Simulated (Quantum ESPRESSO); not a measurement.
# ZrS2 (P-3m1): zone-centre phonons

Which modes does ZrS2 (P-3m1) have at the zone centre?

Program: Quantum ESPRESSO 7.5. Level of theory: DFT LDA, scalar-relativistic, plane waves, PseudoDojo norm-conserving pseudopotentials. Results are calculated unless marked as measured.

**What experiment says.**

“High temperature equilibrium of 3D and 2D chalcogenide perovskites” (2022, arxiv:2212.01429) quotes from earlier work for ZrS2, trigonal layered 1T (bulk crystal): lattice constant a 3.663 Å [Literature value quoted for comparison; measurement temperature not given]; lattice constant c 5.821 Å [Literature value quoted for comparison; measurement temperature not given].

For ZrS2, 1T octahedral layered (bulk crystal), “Stress-Tuned Optical Transitions in Layered 1T-MX2 (M= Hf, Zr, Sn; X= S, Se) Crystals” (2022, arxiv:2210.12074) quotes earlier work: band gap (fundamental indirect gap, quoted from earlier experiment) 1.68 eV [Literature value; other experiments cited in the same table give 1.70 and 1.78 eV.].

For ZrS2, 1T trigonal (phase I) (commercial powder at ambient conditions), “Deviatoric stress-induced metallization, layer reconstruction and collapse of van der Waals bonded zirconium disulfide” (2024, pmc:11193816) gives, by Raman scattering, 532 nm: Raman mode (Eg in-plane) 248.8 cm⁻¹; Raman mode (A1g out-of-plane) 332.7 cm⁻¹ [Overlaps with a broad neighbouring peak at 312.7 cm-1].

### 1. The structure

It takes space group P-3m1 (No. 164, trigonal). Conventional cell: a = 3.691 Å, b = 3.691 Å, c = 6.041 Å, α = 90.00°, β = 90.00°, γ = 120.00°. Nearest to Zr lie 6 S at 2.57 Å. S has 3 Zr at 2.57 Å nearest. Farther neighbours and most contacts between anions are not listed.

Structure file:

```cif
data_structure
_symmetry_space_group_name_H-M 'P 1'
_symmetry_Int_Tables_number 1
_cell_length_a 3.6914
_cell_length_b 3.6914
_cell_length_c 6.0411
_cell_angle_alpha 90.000
_cell_angle_beta 90.000
_cell_angle_gamma 120.000
_cell_volume 71.29
loop_
_atom_site_label
_atom_site_type_symbol
_atom_site_fract_x
_atom_site_fract_y
_atom_site_fract_z
_atom_site_occupancy
Zr1 Zr 0.00000 0.00000 0.00000 1
S2 S 0.66667 0.33333 0.76209 1
S3 S 0.33333 0.66667 0.23791 1
```

### 2. A first look

A cheap run with smearing and empty bands tells whether the crystal has a gap, which decides between fixed occupations and smearing later on.

The input, probe.in:

```
&CONTROL
  calculation = 'scf'
  prefix      = 'x'
  outdir      = './tmp'
  pseudo_dir  = './pseudo'
  tprnfor     = .true.
  tstress     = .true.
  verbosity   = 'high'
/
&SYSTEM
  ibrav       = 4
  celldm(1)   = 6.97570204
  celldm(3)   = 1.63653507
  nat         = 3
  ntyp        = 2
  ecutwfc     = 70.0
  occupations = 'smearing'
  smearing    = 'gaussian'
  degauss     = 0.01
/
&ELECTRONS
  conv_thr         = 1.0d-07
  mixing_beta      = 0.7
  electron_maxstep = 100
/
ATOMIC_SPECIES
 Zr     91.2240  Zr.upf
 S      32.0600  S.upf
ATOMIC_POSITIONS crystal
 Zr     0.000000000   0.000000000   0.000000000
 S      0.666666670   0.333333330   0.762090030
 S      0.333333330   0.666666670   0.237909970
K_POINTS automatic
 6 6 4 0 0 0
```

Launch:

```sh
OMP_NUM_THREADS=1 mpirun -n 4 pw.x -nk 4 -in probe.in > probe.out
```

The program printed:

```text
[banners, grids, parts of the stress and lines that vanish by symmetry left out]
Program PWSCF v.7.5
     bravais-lattice index     =            4
     lattice parameter (alat)  =       6.9757  a.u.
[...]
kinetic-energy cutoff     =      70.0000  Ry
     charge density cutoff     =     280.0000  Ry
     scf convergence threshold =      1.0E-07
[...]
Exchange-correlation= SLA  PW   NOGX NOGC
                           (   1   4   0   0   0   0   0)
[...]
12 Sym. Ops., with inversion, found
[...]
(     0          1          0      )
                  (     0          0          1      )
[...]
(  0.0000000  1.0000000  0.0000000 )
                  (  0.0000000  0.0000000  1.0000000 )
[...]
(    -1         -1          0      )
                  (     0          0         -1      )
[...]
(    -1          0          0      )
                  (     0          0          1      )
[...]
( -0.8660254 -0.5000000  0.0000000 )
                  (  0.0000000  0.0000000  1.0000000 )
[...]
number of k points=    24  Gaussian smearing, width (Ry)=  0.0100
[...]
End of self-consistent calculation
[...]
the Fermi energy is     6.7104 ev
!    total energy              =    -145.94275676 Ry
[...]
convergence has been achieved in  10 iterations
[...]
atom    1 type  1   force =     0.00000000    0.00000000    0.00000000
     atom    2 type  2   force =    -0.00000000   -0.00000000    0.01167539
     atom    3 type  2   force =     0.00000000    0.00000000   -0.01167539
[...]
Total force =     0.016511     Total SCF correction =     0.000153
[...]
total   stress  (Ry/bohr**3)                   (kbar)     P=      -44.55
[...]
XML data file, charge density, pseudopotentials, collected wavefunctions

   JOB DONE.
```

The job ended after 9.2 s (4 MPI ranks of Arm Neoverse V1, shared host).

This step gave:

```
volume per atom   : 23.76 Å³
pressure          : -4.455 GPa
gap on the k-mesh : 0.9484 eV
```

A gap of 0.95 eV opens on this mesh, so the crystal is taken as an insulator; the start stands at -4.5 GPa.

### 3. Relaxation

The relaxation runs at a cutoff a fifth above that of the response, since stress converges more slowly with the basis than frequencies do. Forces and stress are brought to rest with tight thresholds.

The input, relax.in:

```
&CONTROL
  calculation   = 'vc-relax'
  prefix        = 'x'
  outdir        = './tmp'
  pseudo_dir    = './pseudo'
  tprnfor       = .true.
  tstress       = .true.
  forc_conv_thr = 2.0d-05
  etot_conv_thr = 1.0d-07
  nstep         = 40
/
&SYSTEM
  ibrav       = 4
  celldm(1)   = 6.97570204
  celldm(3)   = 1.63653507
  nat         = 3
  ntyp        = 2
  ecutwfc     = 84
  occupations = 'fixed'
  nbnd        = 14
/
&ELECTRONS
  conv_thr         = 1.0d-11
  mixing_beta      = 0.7
  electron_maxstep = 100
/
&IONS
/
&CELL
  press_conv_thr = 0.2
/
ATOMIC_SPECIES
 Zr     91.2240  Zr.upf
 S      32.0600  S.upf
ATOMIC_POSITIONS crystal
 Zr     0.000000000   0.000000000   0.000000000
 S      0.666666670   0.333333330   0.762090030
 S      0.333333330   0.666666670   0.237909970
K_POINTS automatic
 9 9 4 0 0 0
```

Launch:

```sh
OMP_NUM_THREADS=1 mpirun -n 4 pw.x -nk 4 -in relax.in > relax.out
```

The program printed:

```text
[banners, grids, parts of the stress and lines that vanish by symmetry left out]
[banner, memory and clock lines left out]
Program PWSCF v.7.5

[...]
kinetic-energy cutoff     =      84.0000  Ry
     charge density cutoff     =     336.0000  Ry
     scf convergence threshold =      1.0E-11
[...]
energy convergence thresh.=      1.0E-07
     force convergence thresh. =      2.0E-05
     press convergence thresh. =      2.0E-01
     Exchange-correlation= SLA  PW   NOGX NOGC
                           (   1   4   0   0   0   0   0)
[...]
12 Sym. Ops., with inversion, found
[...]
number of k points=    43
[...]
End of self-consistent calculation
[...]
highest occupied, lowest unoccupied level (ev):     6.2736    7.2085
!    total energy              =    -145.94347043 Ry
[...]
convergence has been achieved in  13 iterations
[...]
atom    1 type  1   force =     0.00000000    0.00000000    0.00000000
     atom    2 type  2   force =     0.00000000    0.00000000    0.01129686
     atom    3 type  2   force =     0.00000000    0.00000000   -0.01129686
     Total force =     0.015976     Total SCF correction =     0.000001
[...]
total   stress  (Ry/bohr**3)                   (kbar)     P=      -45.13
[...]
number of bfgs steps    =   0
[...]
CELL_PARAMETERS (alat=  6.97570204)
[...]
ATOMIC_POSITIONS (crystal)
Zr               0.0000000000        0.0000000000        0.0000000000
S                0.6666666700        0.3333333300        0.7630795951
S                0.3333333300        0.6666666700        0.2369204049
[...]
New effective cutoffs (rho, wfc):  341.36   85.47
[...]
End of self-consistent calculation
[...]
highest occupied, lowest unoccupied level (ev):     6.5417    7.4768
!    total energy              =    -145.94621591 Ry
[...]
convergence has been achieved in  11 iterations
[...]
atom    1 type  1   force =     0.00000000    0.00000000    0.00000000
     atom    2 type  2   force =     0.00000000    0.00000000   -0.00106049
     atom    3 type  2   force =    -0.00000000   -0.00000000    0.00106049
     Total force =     0.001500     Total SCF correction =     0.000005
[...]
total   stress  (Ry/bohr**3)                   (kbar)     P=      -22.00
[...]
number of bfgs steps    =   1
[...]
CELL_PARAMETERS (alat=  6.97570204)
[...]
ATOMIC_POSITIONS (crystal)
Zr               0.0000000000        0.0000000000        0.0000000000
[...]
New effective cutoffs (rho, wfc):  347.48   87.01
[...]
End of self-consistent calculation
[...]
highest occupied, lowest unoccupied level (ev):     6.8044    7.7201
!    total energy              =    -145.94714135 Ry
[...]
convergence has been achieved in  11 iterations
[...]
atom    1 type  1   force =     0.00000000    0.00000000    0.00000000
     atom    2 type  2   force =    -0.00000000   -0.00000000   -0.01076455
     atom    3 type  2   force =    -0.00000000    0.00000000    0.01076455
     Total force =     0.015223     Total SCF correction =     0.000004
[...]
total   stress  (Ry/bohr**3)                   (kbar)     P=       -0.86
[...]
number of bfgs steps    =   2
[...]
CELL_PARAMETERS (alat=  6.97570204)
[...]
ATOMIC_POSITIONS (crystal)
[...]
total   stress  (Ry/bohr**3)                   (kbar)     P=       -0.48
[...]
number of bfgs steps    =  10
[...]
highest occupied, lowest unoccupied level (ev):     8.1903    8.6558
!    total energy              =    -145.94958558 Ry
[...]
convergence has been achieved in   8 iterations
[...]
Total force =     0.004183     Total SCF correction =     0.000004
[...]
total   stress  (Ry/bohr**3)                   (kbar)     P=       -1.13
[...]
number of bfgs steps    =  11
[...]
highest occupied, lowest unoccupied level (ev):     8.1119    8.6192
!    total energy              =    -145.94964566 Ry
[...]
convergence has been achieved in   8 iterations
[...]
Total force =     0.000334     Total SCF correction =     0.000002
[...]
total   stress  (Ry/bohr**3)                   (kbar)     P=       -0.44
[...]
number of bfgs steps    =  12
[...]
New effective cutoffs (rho, wfc):  381.40   95.79
[...]
highest occupied, lowest unoccupied level (ev):     8.1210    8.6270
!    total energy              =    -145.94964599 Ry
[...]
convergence has been achieved in   8 iterations
[...]
atom    2 type  2   force =    -0.00000000   -0.00000000    0.00002140
     atom    3 type  2   force =    -0.00000000   -0.00000000   -0.00002140
     Total force =     0.000030     Total SCF correction =     0.000001
[...]
total   stress  (Ry/bohr**3)                   (kbar)     P=       -0.04
[...]
number of bfgs steps    =  13
[...]
CELL_PARAMETERS (alat=  6.97570204)
[...]
ATOMIC_POSITIONS (crystal)
[...]
New effective cutoffs (rho, wfc):  381.35   95.77
[...]
End of self-consistent calculation
[...]
highest occupied, lowest unoccupied level (ev):     8.1199    8.6264
!    total energy              =    -145.94964599 Ry
[...]
convergence has been achieved in   8 iterations
[...]
atom    1 type  1   force =     0.00000000   -0.00000000    0.00000000
     atom    2 type  2   force =    -0.00000000   -0.00000000   -0.00000071
     atom    3 type  2   force =    -0.00000000   -0.00000000    0.00000071
     Total force =     0.000001     Total SCF correction =     0.000000
[...]
total   stress  (Ry/bohr**3)                   (kbar)     P=       -0.00
[...]
bfgs converged in  15 scf cycles and  14 bfgs steps
[...]
End of BFGS Geometry Optimization
     Final enthalpy           =    -145.9496459933 Ry
     File ./tmp/x.bfgs deleted, as requested
[...]
CELL_PARAMETERS (alat=  6.97570204)
[...]
ATOMIC_POSITIONS (crystal)
[...]
S                0.6666666700        0.3333333300        0.7431395690
S                0.3333333300        0.6666666700        0.2568604310
[...]
Final scf calculation at the relaxed structure.
[...]
kinetic-energy cutoff     =      84.0000  Ry
     charge density cutoff     =     336.0000  Ry
     scf convergence threshold =      1.1E-13
[...]
press convergence thresh. =      2.0E-01
     Exchange-correlation= SLA  PW   NOGX NOGC
                           (   1   4   0   0   0   0   0)
[...]
12 Sym. Ops., with inversion, found
[...]
number of k points=    43
[...]
End of self-consistent calculation
[...]
highest occupied, lowest unoccupied level (ev):     8.1199    8.6264
!    total energy              =    -145.94963739 Ry
[...]
convergence has been achieved in  21 iterations
[...]
atom    1 type  1   force =     0.00000000    0.00000000    0.00000000
     atom    2 type  2   force =    -0.00000000   -0.00000000   -0.00000072
     atom    3 type  2   force =    -0.00000000   -0.00000000    0.00000072
     Total force =     0.000001     Total SCF correction =     0.000000
[...]
total   stress  (Ry/bohr**3)                   (kbar)     P=       -0.02
[...]
XML data file, charge density, pseudopotentials, collected wavefunctions
```

Wall time 5.4 min (4 MPI ranks).

Relaxation path:

```tsv
step	energy less that of the first step (eV)	largest force (eV/Å)	pressure (GPa)	volume (Å³)
1	0.0000	0.2905	-4.51	71.29
2	-0.0374	0.0273	-2.20	69.66
3	-0.0499	0.2768	-0.09	68.13
4	-0.0533	0.2642	0.08	67.80
5	-0.0573	0.2176	0.08	67.47
6	-0.0616	0.1441	0.01	67.02
7	-0.0653	0.0430	-0.11	66.34
8	-0.0674	0.0135	-0.18	65.82
9	-0.0712	0.0713	-0.23	64.99
10	-0.0761	0.1125	-0.20	63.98
11	-0.0810	0.1244	-0.05	62.78
12	-0.0832	0.0761	-0.11	63.03
13	-0.0840	0.0061	-0.04	63.33
14	-0.0840	0.0006	0.00	63.30
15	-0.0840	0.0000	0.00	63.30
16	-0.0839	0.0000	0.00	63.30
```

```tsv
conventional cell, symmetrised	before	after	change
a (Å)	3.691	3.596	-2.6 %
b (Å)	3.691	3.596	-2.6 %
c (Å)	6.041	5.653	-6.4 %
volume (Å³/atom)	23.76	21.10	-11.2 %
```

The atoms that moved most (Å, as changes of fractional coordinates times the final cell):

```tsv
atom	dx	dy	dz	length
S3	0.000	0.000	0.107	0.107
S2	0.000	0.000	-0.107	0.107
```

Final coordinates:

```
Zr S
1.0
     3.59606    0.00000    0.00000
    -1.79803    3.11428    0.00000
     0.00000    0.00000    5.65254
Zr S
1 2
Direct
  0.00000 0.00000 0.00000
  0.66667 0.33333 0.74314
  0.33333 0.66667 0.25686
```

The last row of the table of steps is pw.x's closing run on a basis chosen anew for the final cell, so its energy can jump.

Read from the output:

```
volume per atom   : 21.10 Å³
pressure          : -0.002 GPa
gap on the k-mesh : 0.5065 eV
```

The volume changes by -11.2 % from the cell with which this run began.

### 4. Ground state

The response is built on this ground state, so it is converged far tighter than an energy would need. With a gap, occupations are fixed, which also allows the response to an electric field.

The input, scf.in:

```
&CONTROL
  calculation = 'scf'
  prefix      = 'x'
  outdir      = './tmp'
  pseudo_dir  = './pseudo'
  tprnfor     = .true.
  tstress     = .true.
/
&SYSTEM
  ibrav       = 4
  celldm(1)   = 6.79557606
  celldm(3)   = 1.57186912
  nat         = 3
  ntyp        = 2
  ecutwfc     = 70.0
  occupations = 'fixed'
  nbnd        = 14
/
&ELECTRONS
  conv_thr         = 1.0d-12
  mixing_beta      = 0.7
  electron_maxstep = 100
/
ATOMIC_SPECIES
 Zr     91.2240  Zr.upf
 S      32.0600  S.upf
ATOMIC_POSITIONS crystal
 Zr     0.000000000   0.000000000   0.000000000
 S      0.666666667   0.333333333   0.743139569
 S      0.333333333   0.666666667   0.256860431
K_POINTS automatic
 9 9 4 0 0 0
```

Launch:

```sh
OMP_NUM_THREADS=1 mpirun -n 4 pw.x -nk 4 -in scf.in > scf.out
```

The program printed:

```text
[banners, grids, parts of the stress and lines that vanish by symmetry left out]
[banner, memory and clock lines left out]
Program PWSCF v.7.5

[...]
kinetic-energy cutoff     =      70.0000  Ry
     charge density cutoff     =     280.0000  Ry
     scf convergence threshold =      1.0E-12
[...]
Exchange-correlation= SLA  PW   NOGX NOGC
                           (   1   4   0   0   0   0   0)
[...]
12 Sym. Ops., with inversion, found
[...]
number of k points=    43
[...]
End of self-consistent calculation
[...]
highest occupied, lowest unoccupied level (ev):     8.1199    8.6264
!    total energy              =    -145.94960949 Ry
[...]
convergence has been achieved in  15 iterations
[...]
atom    1 type  1   force =     0.00000000   -0.00000000    0.00000000
     atom    2 type  2   force =     0.00000000    0.00000000   -0.00000105
     atom    3 type  2   force =     0.00000000    0.00000000    0.00000105
     Total force =     0.000001     Total SCF correction =     0.000000
[...]
total   stress  (Ry/bohr**3)                   (kbar)     P=       -0.00
[...]
XML data file, charge density, pseudopotentials, collected wavefunctions
```

Run time: 19 s. Hardware: 4 MPI ranks.

This step gave:

```yaml
pressure: 0 GPa
```

The cell stands at 0 GPa, close enough for phonons.

(Continued in part 2 of 3.)

[Host names and launcher messages were left out of these logs when they were recorded.]

[Logs are printed without paths, hosts, clocks, repeated set-up lines and the standing remarks that a program may print on its own settings, such as how far it seeks lower states.]

[Hosts, paths, dates, database ids (printed as entryN), source tags and the programs' standing remarks are cut or masked in the printed files.]
